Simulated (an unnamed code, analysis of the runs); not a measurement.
# A homologous series of junctions, from (CH2)2 chain with amine ends, between Au (111) faces with adatoms, part 2 of 5

Aim: the decay constant of the conductance with molecular length.

The experiment to be reproduced. Break junctions of alkanediamines with 2 to 8 carbons on gold gave a decay constant of 0.91 ± 0.03 per methylene group (Venkataraman et al., Nano Lett. (2006), arXiv:cond-mat/0603281).

unnamed code; DFT PBE, plane waves, PAW; relaxation of a junction, electrodes held but for their tips (the session's first sound run).

So far. Step 2 (Relaxing the junction, 86 atoms, molecule alkane C2 …): The largest force component on a free atom ends at 0.018 eV/Å, under the limit of 0.05. The apex atoms end 7.66 Å apart, and their nearest bridge atoms lie at 2.22 Å (Au–N) and 2.22 Å (Au–N).

### Step 3. Transmission between the leads, 86 atoms, molecule alkane C2, amine ends, units 2

This step: DFT PBE, plane waves, PAW; transmission of a junction between electrodes (unnamed code).

The cell is now read as a scatterer between two semi-infinite leads, named by two sites one period apart. The scattering states in its self-consistent potential are matched to the leads' states at each energy. A mesh across the current samples the surface zone of the faces.

Contents of input.yaml:

```yaml
crystal:
  lattice:
    - [8.8246926292, 0.0, 0.0]
    - [4.4123463146, 7.6424079975, 0.0]
    - [0.0, 0.0, 28.7423617087]
  atoms:
    - { symbol: Au, position: [0.722222222, 0.722222222, 5.5e-09] }
    - { symbol: Au, position: [0.722222222, 0.055555556, 5.5e-09] }
    - { symbol: Au, position: [0.722222222, 0.388888889, 5.5e-09] }
    - { symbol: Au, position: [0.055555556, 0.722222222, 5.5e-09] }
    - { symbol: Au, position: [0.055555556, 0.055555556, 5.5e-09] }
    - { symbol: Au, position: [0.055555556, 0.388888889, 5.5e-09] }
    - { symbol: Au, position: [0.388888889, 0.722222222, 5.5e-09] }
    - { symbol: Au, position: [0.388888889, 0.055555556, 5.5e-09] }
    - { symbol: Au, position: [0.388888889, 0.388888889, 5.5e-09] }
    - { symbol: Au, position: [0.833333333, 0.833333333, 0.08356228] }
    - { symbol: Au, position: [0.833333333, 0.166666667, 0.08356228] }
    - { symbol: Au, position: [0.833333333, 0.5, 0.08356228] }
    - { symbol: Au, position: [0.166666667, 0.833333333, 0.08356228] }
    - { symbol: Au, position: [0.166666667, 0.166666667, 0.08356228] }
    - { symbol: Au, position: [0.166666667, 0.5, 0.08356228] }
    - { symbol: Au, position: [0.5, 0.833333333, 0.08356228] }
    - { symbol: Au, position: [0.5, 0.166666667, 0.08356228] }
    - { symbol: Au, position: [0.5, 0.5, 0.08356228] }
    - { symbol: Au, position: [0.944444444, 0.944444444, 0.1671245545] }
    - { symbol: Au, position: [0.944444444, 0.277777778, 0.1671245545] }
    - { symbol: Au, position: [0.944444444, 0.611111111, 0.1671245545] }
    - { symbol: Au, position: [0.277777778, 0.944444444, 0.1671245545] }
    - { symbol: Au, position: [0.277777778, 0.277777778, 0.1671245545] }
    - { symbol: Au, position: [0.277777778, 0.611111111, 0.1671245545] }
    - { symbol: Au, position: [0.611111111, 0.944444444, 0.1671245545] }
    - { symbol: Au, position: [0.611111111, 0.277777778, 0.1671245545] }
    - { symbol: Au, position: [0.611111111, 0.611111111, 0.1671245545] }
    - { symbol: Au, position: [0.055555556, 0.055555556, 0.250686829] }
    - { symbol: Au, position: [0.055555556, 0.388888889, 0.250686829] }
    - { symbol: Au, position: [0.055555556, 0.722222222, 0.250686829] }
    - { symbol: Au, position: [0.388888889, 0.055555556, 0.250686829] }
    - { symbol: Au, position: [0.388888889, 0.388888889, 0.250686829] }
    - { symbol: Au, position: [0.388888889, 0.722222222, 0.250686829] }
    - { symbol: Au, position: [0.722222222, 0.055555556, 0.250686829] }
    - { symbol: Au, position: [0.722222222, 0.388888889, 0.250686829] }
    - { symbol: Au, position: [0.722222222, 0.722222222, 0.250686829] }
    - { symbol: Au, position: [0.510254178, 0.4947211157, 0.3250528258] }
    - { symbol: "N", position: [0.4154026463, 0.5014114411, 0.3971357341] }
    - { symbol: C, position: [0.5332577192, 0.4995090769, 0.4337184172] }
    - { symbol: C, position: [0.4667422808, 0.5004909231, 0.4827193187] }
    - { symbol: "N", position: [0.5845973537, 0.4985885589, 0.5193020018] }
    - { symbol: H, position: [0.3979376329, 0.3955326209, 0.3997581797] }
    - { symbol: H, position: [0.2942175487, 0.6107180802, 0.3993203713] }
    - { symbol: H, position: [0.6622510281, 0.3828134018, 0.4282772902] }
    - { symbol: H, position: [0.5494853398, 0.6138961293, 0.4282709528] }
    - { symbol: H, position: [0.4505146602, 0.3861038707, 0.4881667832] }
    - { symbol: H, position: [0.3377489719, 0.6171865982, 0.4881604457] }
    - { symbol: H, position: [0.7057824513, 0.3892819198, 0.5171173646] }
    - { symbol: H, position: [0.6020623671, 0.6044673791, 0.5166795562] }
    - { symbol: Au, position: [0.489745822, 0.5052788843, 0.5913849101] }
    - { symbol: Au, position: [0.277777778, 0.277777778, 0.665750907] }
    - { symbol: Au, position: [0.277777778, 0.611111111, 0.665750907] }
    - { symbol: Au, position: [0.277777778, 0.944444444, 0.665750907] }
    - { symbol: Au, position: [0.611111111, 0.277777778, 0.665750907] }
    - { symbol: Au, position: [0.611111111, 0.611111111, 0.665750907] }
    - { symbol: Au, position: [0.611111111, 0.944444444, 0.665750907] }
    - { symbol: Au, position: [0.944444444, 0.277777778, 0.665750907] }
    - { symbol: Au, position: [0.944444444, 0.611111111, 0.665750907] }
    - { symbol: Au, position: [0.944444444, 0.944444444, 0.665750907] }
    - { symbol: Au, position: [0.388888889, 0.388888889, 0.7493131815] }
    - { symbol: Au, position: [0.388888889, 0.722222222, 0.7493131815] }
    - { symbol: Au, position: [0.388888889, 0.055555556, 0.7493131815] }
    - { symbol: Au, position: [0.722222222, 0.388888889, 0.7493131815] }
    - { symbol: Au, position: [0.722222222, 0.722222222, 0.7493131815] }
    - { symbol: Au, position: [0.722222222, 0.055555556, 0.7493131815] }
    - { symbol: Au, position: [0.055555556, 0.388888889, 0.7493131815] }
    - { symbol: Au, position: [0.055555556, 0.722222222, 0.7493131815] }
    - { symbol: Au, position: [0.055555556, 0.055555556, 0.7493131815] }
    - { symbol: Au, position: [0.5, 0.5, 0.832875456] }
    - { symbol: Au, position: [0.5, 0.833333333, 0.832875456] }
    - { symbol: Au, position: [0.5, 0.166666667, 0.832875456] }
    - { symbol: Au, position: [0.833333333, 0.5, 0.832875456] }
    - { symbol: Au, position: [0.833333333, 0.833333333, 0.832875456] }
    - { symbol: Au, position: [0.833333333, 0.166666667, 0.832875456] }
    - { symbol: Au, position: [0.166666667, 0.5, 0.832875456] }
    - { symbol: Au, position: [0.166666667, 0.833333333, 0.832875456] }
    - { symbol: Au, position: [0.166666667, 0.166666667, 0.832875456] }
    - { symbol: Au, position: [0.611111111, 0.611111111, 0.9164377305] }
    - { symbol: Au, position: [0.611111111, 0.944444444, 0.9164377305] }
    - { symbol: Au, position: [0.611111111, 0.277777778, 0.9164377305] }
    - { symbol: Au, position: [0.944444444, 0.611111111, 0.9164377305] }
    - { symbol: Au, position: [0.944444444, 0.944444444, 0.9164377305] }
    - { symbol: Au, position: [0.944444444, 0.277777778, 0.9164377305] }
    - { symbol: Au, position: [0.277777778, 0.611111111, 0.9164377305] }
    - { symbol: Au, position: [0.277777778, 0.944444444, 0.9164377305] }
    - { symbol: Au, position: [0.277777778, 0.277777778, 0.9164377305] }
kpoints:
  mp_grid: { grid: [4, 4, 1] }
scf:
  occupations: { method: fermi_dirac, width: 0.1 }
hamiltonian:
  xc: pbe
output:
  transmission: { leads: [[77, 0]], e_range: [-0.7, 0.7], de: 0.035, kmesh: [4, 4] }
  dos: { projected: true, e_range: [-5, 4] }
  write_potential: true
  write_density: true
  volumetric_format: npy
```

Launch:

```
$ dft run input.yaml --threads 16 --pin off --max-ram 61440MiB --backend cuda --events-out ev --progress --plain --runs-dir out --max-vram 78GiB
```

Numbers of over 12 decimals in the logs are rounded to 6 here.

Output:

```text
[...]
Crystal: 86 atoms, lattice volume = 1938.440 Å³
Basis set: ecut = 420 eV, 37915 PW (Γ)
Bands: 860, of which v1, the nominal top of the filled ones, is band 716 counted from 1 (715 counted from 0)
Symmetry: 2 space group operations
[...]
k-points: 10 of 16
[...]
SCF iter   1: F=—  HF=-974443.242306 eV  |F-HF|=—  |Δ(HF+E_count)|=         —  Δρ=3.79e-3  dr2=8.48e0  ethr=1.77e-3  ⟨swp⟩=5.0  Hψ=29969  notcnv=0  defer=999
[...]
SCF iter   9: F=-974442.874465 eV  HF=-974442.874465 eV  |F-HF|=3.96e-9  |Δ(HF+E_count)|=   3.35e-8  Δρ=7.66e-7  dr2=1.17e-8  ethr=6.98e-12  ⟨swp⟩=13.0  Hψ=39524  notcnv=0
SCF 1 converged in 9 iterations: F = -974442.874465 eV  dr2 = 1.17e-8
[...]
transmission: 48 of 450 steps passed
transmission: 90 of 450 steps passed
[...]
transmission: 450 of 450 steps passed
[...]
SCF converged after 9 iterations
[...]
--- Transmission ---
  basis      : 595 plane waves across, 45 finite elements along
  points     : 10, standing for a mesh of 4 x 4
  on the GPU : 10 of these points
  filling    : by the input's occupations and mesh, since the crystals that have channels conduct as metals do. If one of these is a semiconductor, that mesh has misplaced its level
  energies   : 41 from -0.700000 to 0.700000 eV about the Fermi level, 0.035000 eV apart; the leads are filled to 0.000000 eV, and channels, transmission and decay are at 0.000000 eV
  crystal 0  : Au9, at the sites [77, 0], period 2.4018 Å, over 19.21 Å; its Hamiltonian steps by up to 26.6 meV: too much for a lead, lay more layers or, if its atoms are ordered, name the step of that order
    offset         : up to 0.0000 Å between an atom of the period and one for which it stands
    filled         : 0.2 meV under the level at which it is neutral
    channels       : 7.687500e0 a spin
    conductance    : 8.8239e14 S/m² at 300 K; may be off by some 0.0 % by where its bands' edges are placed, 11.5 % from the k-mesh, 0.0 % from the distance to neutral
  junction   : crystal 0 to crystal 0, -0.50 to 25.84 Å
    transmission   : 1.137984e-2 a spin
    conductance    : 1.3166e12 S/m² at 300 K (9.6519e11 on every other point, 1.3082e12 on every other energy)
    error estimate : 0.6 % from the energy spacing and 39.9 % from band edges of the leads and from resonances (wavevectors taken as independent; lower de), 55.9 % from the k-mesh, 5.5 % from the steps of its leads' Hamiltonians or their offsets (lay more layers), 0.0 % from the distance to neutral
    resistance     : 7.5841e-1 Ω µm² beyond half of each lead's own
```

Run time: 4.4 min. Hardware: 1 × NVIDIA GB200 with 16 threads of Arm Neoverse V2, shared host; peak memory 18 GiB; 32 min of CPU time.

Numbers from this step:

```
energy at zero smearing                                      : -974442.3982 eV
transmission at the energy nearest the Fermi level, one spin : 0.01138
step of the lead's Hamiltonian                               : 26.6 meV
conductance of the junction                                  : 0.01146 G₀
conductance of the bulk lead, a 3×3 cell, mean over the mesh : 7.681 G₀
channels of the bulk lead, one spin, mean over the mesh      : 7.688
```

The transmission, one spin by energy, zero at the Fermi level:

energy (eV), transmission, one spin and a bar from the least value:
```
   -0.700     0.0103 #######
   -0.630     0.0114 #########
   -0.560     0.0145 ##############
   -0.490     0.0180 ####################
   -0.420     0.0126 ###########
   -0.350     0.0105 #######
   -0.315     0.0104 #######
   -0.245     0.0105 #######
   -0.175     0.0107 ########
   -0.105     0.0108 ########
   -0.035     0.0112 ########
    0.000     0.0114 #########
    0.035     0.0117 #########
    0.105     0.0127 ###########
    0.175     0.0154 ################
    0.210     0.0236 ##############################
    0.245     0.0169 ##################
    0.315     0.0070 #
    0.350     0.0065 
    0.420     0.0063 
    0.490     0.0063 
    0.560     0.0064 
    0.630     0.0066 #
    0.700     0.0069 #
```

The open channels of the lead, one spin by energy, zero at the Fermi level:

| energy (eV) | open channels of the lead, one spin |
| --- | --- |
| -0.700 | 5.69 |
| -0.665 | 5.81 |
| -0.595 | 5.81 |
| -0.560 | 5.81 |
| -0.490 | 5.81 |
| -0.455 | 5.81 |
| -0.420 | 6.56 |
| -0.350 | 6.56 |
| -0.315 | 7.31 |
| -0.280 | 7.69 |
| -0.210 | 7.69 |
| -0.175 | 7.69 |
| -0.105 | 7.69 |
| -0.070 | 7.69 |
| -0.035 | 7.69 |
| 0.000 | 7.69 |
| 0.035 | 7.69 |
| 0.070 | 7.69 |
| 0.105 | 7.69 |
| 0.175 | 7.69 |
| 0.210 | 7.69 |
| 0.280 | 7.31 |
| 0.315 | 7.31 |
| 0.350 | 7.31 |
| 0.420 | 7.31 |
| 0.455 | 7.31 |
| 0.490 | 7.31 |
| 0.560 | 7.31 |
| 0.595 | 7.31 |
| 0.665 | 7.31 |
| 0.700 | 7.31 |

The planar mean of the electrostatic potential energy, less the Fermi level oscillates, so the rows of the table below give means over windows of 1 Å about each position, cut where the curve ends. Its maxima inside the range that stand out by 2 % of the span (Å: eV): 1.1: 0.872, 3.6: 0.937, 6.0: 0.959, 8.6: 2.86, 10.5: 3.36, 11.9: 1.33, 13.1: 2.04, 14.4: 1.29, 16.0: 3.38, 17.7: 2.86, 20.4: 0.850, 22.9: 0.683, 25.0: 0.556, 27.4: 0.749. Its minima: 2.4: -16.2, 4.9: -16.1, 7.3: -15.7, 9.5: 2.24, 11.5: 0.817, 12.4: 0.567, 13.9: 0.578, 14.8: 0.819, 16.8: 2.25, 19.1: -16.0, 21.6: -16.2, 24.0: -16.1, 26.4: -16.0.

Table of planar mean of the electrostatic potential energy, less the Fermi level by z; means over each step:

z (Å), planar mean of the electrostatic potential energy, less the Fermi level (eV) and a bar from the least value:
```
        0      -13.8 
        1       -2.6 ####################
        2      -10.8 #####
        3       -7.9 ###########
        4       -4.8 ################
        5      -13.1 #
        6       -1.7 ######################
        7      -12.9 ##
        8       -4.1 #################
        9        2.5 #############################
       10        2.8 ##############################
       11        2.2 ############################
       12        1.0 ##########################
       13        1.6 ###########################
       14        1.0 ##########################
       15        1.5 ###########################
       16        3.1 ##############################
       17        2.4 #############################
       18        0.2 #########################
       19      -13.2 #
       20       -3.8 ##################
       21       -8.9 #########
       22      -10.0 #######
       23       -3.1 ###################
       24      -13.8 
       25       -2.1 #####################
       26      -11.6 ####
       27       -7.0 ############
       28       -5.7 ##############
```

By hand: the program gives 1.3166 × 10^12 S/m² over the cell's cross-section of 67.44 Å² = 6.744 × 10^-19 m², so one cell conducts 8.879 × 10^-7 S. Divided by G0 = 2e²/h = 7.748 × 10^-5 S this is 0.0115 G0, a resistance of 1126 kΩ.

The conductance is 0.0115 G₀. The value hangs on where a semilocal functional puts the molecule's levels, which is known only roughly. The lead's Hamiltonian steps by 26.6 meV, which the program calls too much for a lead. The largest term of the program's error estimate is 56 %, from the k-mesh.

### Step 4. Conductance and thermopower from T(E), 86 atoms

This step: Landauer integrals over the computed T(E), interpolated linearly between its energies (analysis of the runs above).

Conductance and thermopower are moments of T(E) over the thermal window; sliding the window along E stands for a gate that leaves T(E) rigid.

Numbers from this step:

```
conductance at 300 K, interpolated from T(E) : 0.01147 G₀
thermopower at 300 K                         : -5.915 μV/K
Lorenz number over L0                        : 1.028
```

T(E) held rigid; rough near sharp steps of T(E). Conductance at 300 K against shift of the leads' level:

| shift of the leads' level (eV) | conductance at 300 K (G₀) |
| --- | --- |
| -0.350 | 0.0110 |
| -0.300 | 0.0106 |
| -0.250 | 0.0105 |
| -0.200 | 0.0106 |
| -0.150 | 0.0107 |
| -0.100 | 0.0109 |
| -0.050 | 0.0111 |
| 0.000 | 0.0115 |
| 0.050 | 0.0120 |
| 0.100 | 0.0130 |
| 0.150 | 0.0150 |
| 0.200 | 0.0172 |
| 0.250 | 0.0146 |
| 0.300 | 0.00956 |
| 0.350 | 0.00714 |

T(E) held rigid; rough near sharp steps of T(E). Thermopower at 300 K against shift of the leads' level:

| shift of the leads' level (eV) | thermopower at 300 K (μV/K) |
| --- | --- |
| -0.350 | 11.5 |
| -0.300 | 2.89 |
| -0.250 | -0.359 |
| -0.200 | -1.37 |
| -0.150 | -1.87 |
| -0.100 | -2.60 |
| -0.050 | -3.84 |
| 0.000 | -5.92 |
| 0.050 | -9.49 |
| 0.100 | -15.8 |
| 0.150 | -20.8 |
| 0.200 | -0.608 |
| 0.250 | 42.3 |
| 0.300 | 55.9 |
| 0.350 | 29.9 |

The two levels move by half the bias each and T(E) is held rigid. The current from the zero-bias T(E) by bias:

| bias (V) | current from the zero-bias T(E) (μA) |
| --- | --- |
| 0.000 | 0 |
| 0.100 | 0.0892 |
| 0.200 | 0.180 |
| 0.300 | 0.276 |
| 0.400 | 0.380 |
| 0.500 | 0.485 |
| 0.600 | 0.572 |
| 0.700 | 0.645 |
| 0.800 | 0.716 |

By hand, Mott's formula: S = −(π²k²T/3e) d ln T/dE, and π²k²T/3e = 7.33 μV/K × eV at 300 K. The computed T is 0.0110 at -0.070 eV and 0.0122 at +0.070 eV, so d ln T/dE ≈ 0.735 per eV and S ≈ -5.39 μV/K, against -5.92 from the integrals.

The thermopower is -5.92 μV/K. The Lorenz ratio is 1.03, where the Wiedemann-Franz law gives 1. These values rest on a semilocal level alignment and on the mesh across the current. Moving the level by up to 0.1 eV either way gives -16 to -2.6 μV/K.

(Part 2 of 5 ends here.)

[Logs are printed without paths, hosts, clocks, repeated set-up lines and the standing remarks that a program may print on its own settings, such as how far it seeks lower states.]

[Hosts, paths, dates, database ids (printed as entryN), source tags and the programs' standing remarks are cut or masked in the printed files.]
